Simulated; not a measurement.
## Charge state +2 of Al_K in KCl (Fm-3m)

Wanted: the geometry of Al_K at charge +2 in KCl (Fm-3m), and the states that it brings. We take a cell of 64 host atoms with 1 K taken out and 1 Al put in.

Method: plane-wave PAW DFT, PBE; relaxation and single points of a defect supercell at fixed charge in a uniform background.

### 1. Set-up

The cell holds 64 atoms: 31 K, 32 Cl and 1 Al. Its edges and angles: a = 12.757 Å, b = 12.757 Å, c = 12.757 Å, α = 90.0°, β = 90.0°, γ = 90.0°. It derives from KCl (space group Fm-3m). Nearest the centre at fractional (0.500, 0.500, 0.500): Al57 at 0.00 Å, Cl63 at 3.19 Å, Cl62 at 3.19 Å, Cl61 at 3.19 Å, Cl31 at 3.19 Å, Cl46 at 3.19 Å, Cl53 at 3.19 Å, K58 at 4.51 Å. The cell carries charge +2.

Coordinates:

```xyz
64
Lattice="12.7571 0.0000 0.0000 0.0000 12.7571 0.0000 0.0000 0.0000 12.7571" Properties=species:S:1:pos:R:3 pbc="T T T"
K     0.0000    0.0000    0.0000
K     0.0000    3.1893    3.1893
K     3.1893    0.0000    3.1893
K     3.1893    3.1893    0.0000
Cl    0.0000    0.0000    3.1893
Cl    0.0000    3.1893    0.0000
Cl    3.1893    0.0000    0.0000
Cl    3.1893    3.1893    3.1893
K     0.0000    0.0000    6.3786
K     0.0000    3.1893    9.5679
K     3.1893    0.0000    9.5679
K     3.1893    3.1893    6.3786
Cl    0.0000    0.0000    9.5679
Cl    0.0000    3.1893    6.3786
Cl    3.1893    0.0000    6.3786
Cl    3.1893    3.1893    9.5679
K     0.0000    6.3786    0.0000
K     0.0000    9.5679    3.1893
K     3.1893    6.3786    3.1893
K     3.1893    9.5679    0.0000
Cl    0.0000    6.3786    3.1893
Cl    0.0000    9.5679    0.0000
Cl    3.1893    6.3786    0.0000
Cl    3.1893    9.5679    3.1893
K     0.0000    6.3786    6.3786
K     0.0000    9.5679    9.5679
K     3.1893    6.3786    9.5679
K     3.1893    9.5679    6.3786
Cl    0.0000    6.3786    9.5679
Cl    0.0000    9.5679    6.3786
Cl    3.1893    6.3786    6.3786
Cl    3.1893    9.5679    9.5679
K     6.3786    0.0000    0.0000
K     6.3786    3.1893    3.1893
K     9.5679    0.0000    3.1893
K     9.5679    3.1893    0.0000
Cl    6.3786    0.0000    3.1893
Cl    6.3786    3.1893    0.0000
Cl    9.5679    0.0000    0.0000
Cl    9.5679    3.1893    3.1893
K     6.3786    0.0000    6.3786
K     6.3786    3.1893    9.5679
K     9.5679    0.0000    9.5679
K     9.5679    3.1893    6.3786
Cl    6.3786    0.0000    9.5679
Cl    6.3786    3.1893    6.3786
Cl    9.5679    0.0000    6.3786
Cl    9.5679    3.1893    9.5679
K     6.3786    6.3786    0.0000
K     6.3786    9.5679    3.1893
K     9.5679    6.3786    3.1893
K     9.5679    9.5679    0.0000
Cl    6.3786    6.3786    3.1893
Cl    6.3786    9.5679    0.0000
Cl    9.5679    6.3786    0.0000
Cl    9.5679    9.5679    3.1893
Al    6.3786    6.3786    6.3786
K     6.3786    9.5679    9.5679
K     9.5679    6.3786    9.5679
K     9.5679    9.5679    6.3786
Cl    6.3786    6.3786    9.5679
Cl    6.3786    9.5679    6.3786
Cl    9.5679    6.3786    6.3786
Cl    9.5679    9.5679    9.5679
```

The host's dielectric constants go in as inputs: 2.28 for the electrons alone, 5.57 with the ions, from a response run on this crystal (DFPT, PBE) at that run's own cell.

The cell's shortest repeat is 12.8 Å.

### 2. Geometry, PBE

Random displacements of about 0.03 Å break the site symmetry at the start, so that the relaxation can reach a distorted minimum if there is one. Forces are taken at the zone centre alone. The cell holds 2 electrons fewer than the neutral one, with a uniform background that keeps it neutral on the whole.

Input file qp2.relax_smeared/input.yaml:

```yaml
crystal:
  lattice:
    - [6.37857113, 0.0, 0.0]
    - [0.0, 6.37857113, 0.0]
    - [0.0, 0.0, 6.37857113]
  atoms:
    - { symbol: K, position: [0.0, 0.0, 0.0] }
    - { symbol: K, position: [0.0, 0.5, 0.5] }
    - { symbol: K, position: [0.5, 0.0, 0.5] }
    - { symbol: K, position: [0.5, 0.5, 0.0] }
    - { symbol: Cl, position: [0.0, 0.0, 0.5] }
    - { symbol: Cl, position: [0.0, 0.5, 0.0] }
    - { symbol: Cl, position: [0.5, 0.0, 0.0] }
    - { symbol: Cl, position: [0.5, 0.5, 0.5] }
  supercell: [2, 2, 2]
  defects: [{ substitution: { at: 56, symbol: Al } }]
total_charge: 2
basis:
  ecutwfc: 420
  xc_grid: 2
hamiltonian:
  xc: pbe
  pseudopotentials: { kind: paw, paw: { folder: soft_1 } }
kpoints:
  mp_grid: { grid: [1, 1, 1] }
scf:
  occupations: { method: fermi_dirac, width: 0.01 }
  max_iter: 100
output:
  forces: true
  charged_corrections: { epsilon: 2.28, static_epsilon: 5.57 }
relax:
  f_tol: 0.008
  max_steps: 80
  random_displacement: { amplitude: 0.03, seed: 5 }
checkpoint:
  write: "../qp2.relax_smeared.run"
  compress: false
  write_wavefunctions: true
  write_every: 100000
```

On the command line:

```bash
dft run input.yaml --threads 4 --pin off --max-ram 7536MiB --backend cpu --events-out ev --progress --plain --runs-dir out
```

Numbers of over 12 decimals in the logs are rounded to 6 here.

Log:

```text
[... repeated set-up lines and file paths are left out, and long positions are rounded to six places ...]
Engine: dft, aarch64-unknown-linux-gnu
Pseudopotentials: kind: paw
Pseudopotential: K, paw, valence charge 9, recommended cutoff 420 eV (normal), soft_1/K.paw
Pseudopotential: Cl, paw, valence charge 7, recommended cutoff 420 eV (normal), soft_1/Cl.paw
Pseudopotential: Al, paw, valence charge 3, recommended cutoff 420 eV (normal), soft_1/Al.paw
Functional definition: PBE
  parameter kappa = 0.804
  parameter beta = 0.066725
  exchange = pbe_x(kappa = kappa, mu = beta*pi^2/3)
  correlation = pbe_c(beta = beta)
Crystal: 64 atoms, lattice volume = 2076.157 Å³
Basis set: ecut = 420 eV, 40651 PW (Γ), exchange–correlation on 180×180×180 points (8 copies of the dense FFT grid, shifted against one another)
Bands: 316, of which v1, the nominal top of the filled ones, is band 252 counted from 1 (251 counted from 0)
Symmetry: 1 space group operations
k-points: 1
Non-local potential: K, projectors of the file, l = 0: 3, l = 1: 2, l = 2: 2
Non-local potential: Cl, projectors of the file, l = 0: 2, l = 1: 2, l = 2: 1
Non-local potential: Al, projectors of the file, l = 0: 2, l = 1: 2, l = 2: 1
PAW form: soft (Blöchl's): semilocal exchange-correlation on the pseudo side does not see the compensation charge
PAW one-centre angular grid: K, 110 points (default); XC on 64 Gauss nodes
PAW one-centre angular grid: Cl, 110 points (default); XC on 64 Gauss nodes
PAW one-centre angular grid: Al, 110 points (default); XC on 64 Gauss nodes
Initial density: superposition of atomic densities (chi_scale 0.1, normalization cell, long waves kept (reshape's long-wave potential 0.21 eV rms))
Initial wavefunctions: pseudopotential atomic-orbital guess
Functional: x = pbe(κ = 0.804, μ = 0.219515), c = pbe(β = 0.066725)
SCF iter   1: F=—  HF=-82912.468849 eV  |F-HF|=—  |Δ(HF+E_count)|=         —  Δρ=4.63e-2  dr2=8.57e1  ethr=3.10e-3  ⟨swp⟩=7.0  Hψ=1322  notcnv=0  defer=15
preconditioner: auto → Resta (q_TF=auto, 2.155 Å⁻¹)  ε∞=2.5  [insulator: Δε(μ)=2.142 eV  Ē_g=14.086 eV  σ=0.010 eV  W_gap=1.00  n_scr=364 (ndim 8)  ℏωp=17.1 eV  f_vac=0.000  D(μ)=0.00/eV (n_scr^D=0)  ε∞_Penn≈2.5]
SCF iter   2: F=—  HF=-82881.173587 eV  |F-HF|=—  |Δ(HF+E_count)|=    3.13e1  Δρ=1.47e-2  dr2=1.13e1  ethr=3.10e-3  ⟨swp⟩=5.0  Hψ=692  notcnv=0  defer=59
SCF iter   3: F=—  HF=-82878.116887 eV  |F-HF|=—  |Δ(HF+E_count)|=    3.06e0  Δρ=9.60e-3  dr2=8.05e0  ethr=2.25e-3  ⟨swp⟩=3.0  Hψ=560  notcnv=0  defer=60
SCF iter   4: F=—  HF=-82877.584719 eV  |F-HF|=—  |Δ(HF+E_count)|=   5.32e-1  Δρ=5.45e-3  dr2=2.74e0  ethr=1.60e-3  ⟨swp⟩=3.0  Hψ=468  notcnv=0  defer=59
SCF iter   5: F=—  HF=-82877.493337 eV  |F-HF|=—  |Δ(HF+E_count)|=   9.14e-2  Δρ=4.15e-3  dr2=1.74e0  ethr=5.44e-4  ⟨swp⟩=3.0  Hψ=372  notcnv=0  defer=59
SCF iter   6: F=—  HF=-82877.481128 eV  |F-HF|=—  |Δ(HF+E_count)|=   1.22e-2  Δρ=4.98e-3  dr2=2.79e0  ethr=3.45e-4  ⟨swp⟩=3.0  Hψ=264  notcnv=0  defer=59
SCF iter   7: F=—  HF=-82877.457410 eV  |F-HF|=—  |Δ(HF+E_count)|=   2.37e-2  Δρ=4.70e-3  dr2=2.56e0  ethr=3.45e-4  ⟨swp⟩=1.0  Hψ=364  notcnv=0  defer=59
SCF iter   8: F=—  HF=-82877.395425 eV  |F-HF|=—  |Δ(HF+E_count)|=   6.20e-2  Δρ=1.37e-3  dr2=1.83e-1  ethr=3.45e-4  ⟨swp⟩=1.0  Hψ=257  notcnv=0  defer=59
SCF iter   9: F=—  HF=-82877.430743 eV  |F-HF|=—  |Δ(HF+E_count)|=   3.53e-2  Δρ=4.46e-3  dr2=2.48e0  ethr=3.64e-5  ⟨swp⟩=3.0  Hψ=262  notcnv=0  defer=59  recentre
SCF iter  10: F=—  HF=-82877.365175 eV  |F-HF|=—  |Δ(HF+E_count)|=   6.56e-2  Δρ=6.50e-4  dr2=3.86e-2  ethr=3.64e-5  ⟨swp⟩=2.0  Hψ=292  notcnv=0  defer=59
SCF iter  11: F=—  HF=-82877.361132 eV  |F-HF|=—  |Δ(HF+E_count)|=   4.04e-3  Δρ=3.98e-4  dr2=1.59e-2  ethr=7.66e-6  ⟨swp⟩=2.0  Hψ=365  notcnv=0  defer=59
SCF iter  12: F=—  HF=-82877.359885 eV  |F-HF|=—  |Δ(HF+E_count)|=   1.25e-3  Δρ=3.04e-4  dr2=1.19e-2  ethr=3.15e-6  ⟨swp⟩=2.0  Hψ=269  notcnv=0  defer=59
SCF iter  13: F=—  HF=-82877.359645 eV  |F-HF|=—  |Δ(HF+E_count)|=   2.41e-4  Δρ=1.33e-4  dr2=1.78e-3  ethr=2.36e-6  ⟨swp⟩=1.0  Hψ=257  notcnv=0  defer=59
SCF iter  14: F=—  HF=-82877.359602 eV  |F-HF|=—  |Δ(HF+E_count)|=   4.28e-5  Δρ=1.29e-4  dr2=2.11e-3  ethr=3.54e-7  ⟨swp⟩=2.0  Hψ=283  notcnv=0  defer=59
SCF iter  15: F=—  HF=-82877.359582 eV  |F-HF|=—  |Δ(HF+E_count)|=   1.93e-5  Δρ=5.56e-5  dr2=3.74e-4  ethr=3.54e-7  ⟨swp⟩=1.0  Hψ=257  notcnv=0  defer=59
SCF iter  16: F=—  HF=-82877.359905 eV  |F-HF|=—  |Δ(HF+E_count)|=   3.23e-4  Δρ=3.14e-5  dr2=1.29e-4  ethr=7.43e-8  ⟨swp⟩=2.0  Hψ=446  notcnv=0  defer=59
SCF iter  17: F=-82877.359905 eV  HF=-82877.359905 eV  |F-HF|=3.52e-7  |Δ(HF+E_count)|=   7.51e-9  Δρ=5.13e-6  dr2=1.13e-6  ethr=3.17e-10  ⟨swp⟩=3.0  Hψ=920  notcnv=0
SCF 1 converged in 17 iterations: F = -82877.359905 eV  dr2 = 1.13e-6
  greatest PAW one-centre occupation: 0.987 electrons in one spin orbital (limit 2), on the K atom at site 49 (counted from 0), in its partial waves of l = 0
relax step   1: F+E_penalty+E_count = -82877.35990484 eV  Δ(F+E_penalty+E_count) = +0.000e0 eV  max|allowed force component| = 1.001e0 eV/Å  Δτ_max = 0.0000 Å  (17 SCF iters, dr2 threshold 1.60e-6 eV, accepted)
[... the SCF cycles and remarks between the steps are left out from here to the last step ...]
relax step   2: F+E_penalty+E_count = -82878.83177429 eV  Δ(F+E_penalty+E_count) = -1.472e0 eV  max|allowed force component| = 1.405e0 eV/Å  Δτ_max = 0.1970 Å  (16 SCF iters, dr2 threshold 6.27e-5 eV, accepted)
relax step   3: F+E_penalty+E_count = -82880.68688054 eV  Δ(F+E_penalty+E_count) = -1.855e0 eV  max|allowed force component| = 1.545e0 eV/Å  Δτ_max = 0.1950 Å  (5 SCF iters, dr2 threshold 1.00e-4 eV, accepted)
relax step   4: F+E_penalty+E_count = -82882.33607375 eV  Δ(F+E_penalty+E_count) = -1.649e0 eV  max|allowed force component| = 1.131e0 eV/Å  Δτ_max = 0.1999 Å  (5 SCF iters, dr2 threshold 1.00e-4 eV, accepted)
relax step   5: F+E_penalty+E_count = -82883.17802003 eV  Δ(F+E_penalty+E_count) = -8.419e-1 eV  max|allowed force component| = 2.904e-1 eV/Å  Δτ_max = 0.1950 Å  (5 SCF iters, dr2 threshold 1.00e-4 eV, accepted)
relax step   6: F+E_penalty+E_count = -82883.21254479 eV  Δ(F+E_penalty+E_count) = -3.452e-2 eV  max|allowed force component| = 1.490e-1 eV/Å  Δτ_max = 0.0728 Å  (5 SCF iters, dr2 threshold 5.56e-6 eV, accepted)
relax step   7: F+E_penalty+E_count = -82883.21997424 eV  Δ(F+E_penalty+E_count) = -7.429e-3 eV  max|allowed force component| = 4.761e-3 eV/Å  Δτ_max = 0.0238 Å  (5 SCF iters, dr2 threshold 1.46e-6 eV, accepted)
iter 1 solved again at ethr=1.41e-10 eV; its pass at ethr=3.10e-3 eV (dr2=7.12e-7 eV) is discarded
SCF iter   1: F=—  HF=-82883.220018 eV  |F-HF|=—  |Δ(HF+E_count)|=         —  Δρ=7.03e-6  dr2=7.24e-7  ethr=1.41e-10  ⟨swp⟩=2.0  Hψ=1047  notcnv=0  defer=60
SCF iter   2: F=—  HF=-82883.219974 eV  |F-HF|=—  |Δ(HF+E_count)|=   4.41e-5  Δρ=4.25e-6  dr2=4.46e-7  ethr=1.41e-10  ⟨swp⟩=3.0  Hψ=608  notcnv=0  defer=60
SCF iter   3: F=—  HF=-82883.219974 eV  |F-HF|=—  |Δ(HF+E_count)|=   7.12e-8  Δρ=2.58e-6  dr2=1.60e-7  ethr=8.84e-11  ⟨swp⟩=2.0  Hψ=328  notcnv=0  defer=60
SCF iter   4: F=-82883.219974 eV  HF=-82883.219974 eV  |F-HF|=2.42e-9  |Δ(HF+E_count)|=   1.35e-7  Δρ=6.29e-7  dr2=1.12e-8  ethr=1.27e-11  ⟨swp⟩=3.0  Hψ=1123  notcnv=0
SCF 8 converged in 4 iterations: F = -82883.219974 eV  dr2 = 1.12e-8
relax step   8: F+E_penalty+E_count = -82883.21997431 eV  Δ(F+E_penalty+E_count) = -6.855e-8 eV  max|allowed force component| = 4.782e-3 eV/Å  Δτ_max = 0.0000 Å  (4 SCF iters, accepted)
NSCF: frozen V_eff on 1 k-points
the band table was solved once a step of the walk had ended and its energy, with any forces and stress, was formed, with the checks that follow a solve (1414 applications of the Hamiltonian). They found nothing against the state; [...]
SCF converged after 4 iterations
Free energy (F): -82883.219974 eV
Harris-Foulkes:  -82883.219974 eV  (|F-HF|=2.42e-9)
Internal energy: -82883.219974 eV  (E = F + TS)
E sigma→0 (E₀):  -82883.219974 eV
Fermi energy:    2.886792 eV
--- Per-component energies (eV) ---
  E_band       = -4278.941244
  E_kinetic    = 12813.469861
  E_local      = -26853.003892  (includes V_loc(G=0)·N_el)
  E_nonlocal   = 1396.293081
  E_hartree    = 9134.449146
  E_xc         = -7687.463627
  E_vxc        = -8899.167718  (∫ρ·V_xc dr)
  E_paw        = -45805.843118  (= ΣΔE_a)
  E_vpaw       = -1005.433341  (= ΣTr[D̂ρ^β])
  E_aug_tail   = 0.003263  (compensation charges beyond the density's cutoff)
  E_ewald      = -25881.124688
  E_smearing   = -0.000000  (= −TS)
  E_closure    = -0.000000  (closes the sum)
  E_deformation_potential = 18.902919  (in the stress; not in F)
  Σ components = -82883.219974   (vs F -82883.219974, Δ=0.00e0)
--- Forces (eV/Å), atoms counted from 1 ---
  atom   1  K      0.00008163    -0.00011800    -0.00012634
  atom   2  K      0.00018918     0.00113446     0.00088369
  [... 9 atoms left out ...]
  atom  12  K     -0.00478177    -0.00412291     0.00053719
  [... 18 atoms left out ...]
  atom  31  Cl     0.00143736    -0.00023108     0.00170215
  [... 2 atoms left out ...]
  atom  34  K     -0.00069953    -0.00346077    -0.00289074
  [... 7 atoms left out ...]
  atom  42  K      0.00005413    -0.00404319     0.00346365
  [... 3 atoms left out ...]
  atom  46  Cl    -0.00048853     0.00041115     0.00187217
  [... 6 atoms left out ...]
  atom  53  Cl    -0.00003345    -0.00061210    -0.00112796
  [... 3 atoms left out ...]
  atom  57  Al     0.00048727     0.00093462    -0.00244238
  [... 3 atoms left out ...]
  atom  61  Cl    -0.00075064     0.00050013    -0.00124220
  atom  62  Cl     0.00016550     0.00011115     0.00180114
  atom  63  Cl     0.00041246    -0.00031756     0.00214202
  [... 1 atom left out ...]
  max |Σ_I F_I| component: 1.54e-5 eV/Å
--- Charged-cell corrections in eV (Makov–Payne, q = +2.000 e, ε = 5.570) ---
  F (periodic)     = -82883.219974  (uncorrected; the corrections below are reported, never added to it)
  E_corr1          = +1.149948  (monopole, q²α_M/2εL)
  F Makov-Payne    = -82882.070027  (F + E_corr1; no measured alignment; for a localised charge, not one spread in a band: unchecked)
  no potential alignment in this run, which stands beside a crystal: run the host's input off dft write-host-input, and read the two finished runs by dft place-levels (neither reads a slab, a wire or a sheet, whose cell leaves a vacuum)
--- Band table (eV) ---
  k-point 0: bands = ["-27.1532", "-27.1528", "-27.1519", "-26.8085", [... 308 left out ...] "8.8873", "8.8875", "8.8877", "8.9771"]
--- Relaxed structure (8 steps of the walk, 8 accepted, 0 SCFs on fresh bases) ---
  F+E_penalty+E_count = -82883.21997431 eV   max|allowed force component| = 4.782e-3 eV/Å
  atoms:
    - { symbol: K, position: [7.909138475060185e-5, 6.453657237904468e-5, -0.000282] }
    - { symbol: K, position: [4.328127569139466e-5, 0.248275, 0.247952] }
    [... 9 atoms left out ...]
    - { symbol: K, position: [0.248164, 0.248044, 0.499687] }
    [... 18 atoms left out ...]
    - { symbol: Cl, position: [0.312908, 0.500044, 0.499537] }
    [... 2 atoms left out ...]
    - { symbol: K, position: [0.500070, 0.247889, 0.247791] }
    [... 7 atoms left out ...]
    - { symbol: K, position: [0.500034, 0.248100, 0.751798] }
    [... 3 atoms left out ...]
    - { symbol: Cl, position: [0.500135, 0.312858, 0.499490] }
    [... 6 atoms left out ...]
    - { symbol: Cl, position: [0.500111, 0.500093, 0.312287] }
    [... 3 atoms left out ...]
    - { symbol: Al, position: [0.500089, 0.500019, 0.499615] }
    [... 3 atoms left out ...]
    - { symbol: Cl, position: [0.500152, 0.499987, 0.686695] }
    - { symbol: Cl, position: [0.500107, 0.687254, 0.499570] }
    - { symbol: Cl, position: [0.687334, 0.500054, 0.499499] }
    [... 1 atom left out ...]
```

It took 2 min on 4 threads of Arm Neoverse V1, shared host; peak memory 2.2 GiB; 7.6 min of CPU time.

Relaxation path:

```
step  energy less that of the first step (eV)  largest force component (eV/Å)
   1                                   0.0000                          1.0012
   2                                  -1.4719                          1.4047
   3                                  -3.3270                          1.5454
   4                                  -4.9762                          1.1314
   5                                  -5.8181                          0.2904
   6                                  -5.8526                          0.1490
   7                                  -5.8601                          0.0048
   8                                  -5.8601                          0.0048
```

The atoms that moved most (Å, from the sites as typed, ahead of the random displacement, the mean shift of all atoms taken out):

```
atom      dx      dy      dz  length
Cl61   0.001   0.000  -0.805   0.805
Cl46   0.001   0.802  -0.003   0.802
Cl31   0.801   0.000  -0.003   0.801
Cl62   0.000  -0.801  -0.002   0.801
Cl63  -0.801   0.000  -0.003   0.801
Cl53   0.000   0.001   0.798   0.798
Cl15   0.090   0.000  -0.001   0.090
Cl37   0.000   0.001   0.090   0.090
```

The largest force component ends at 0.0048 eV/Å, within the tolerance of 0.008 eV/Å. The energy fell by 5.86 eV, counted from the randomly displaced start.

Neighbours of Al57 at the end:

```
atom  distance (Å)
Cl61         2.387
Cl46         2.388
Cl31         2.388
Cl62         2.389
Cl63         2.389
Cl53         2.390
 K12         4.546
 K19         4.546
 K34         4.546
 K44         4.546
 K28         4.546
 K51         4.546
 K60         4.546
 K50         4.547
 K27         4.547
 K59         4.547
```

(Continued in part 2 of 2.)

[Logs are printed without paths, hosts, clocks, repeated set-up lines and the standing remarks that a program may print on its own settings, such as how far it seeks lower states.]

[Hosts, paths, dates, database ids (printed as entryN), source tags and the programs' standing remarks are cut or masked in the printed files.]

[A defect's name tells the site on which it was built; relaxed atoms can leave that site.]

[For some hosts the program warned that the k-mesh of the response run may be too coarse for force constants and the static dielectric constant; such warnings are not shown here.]
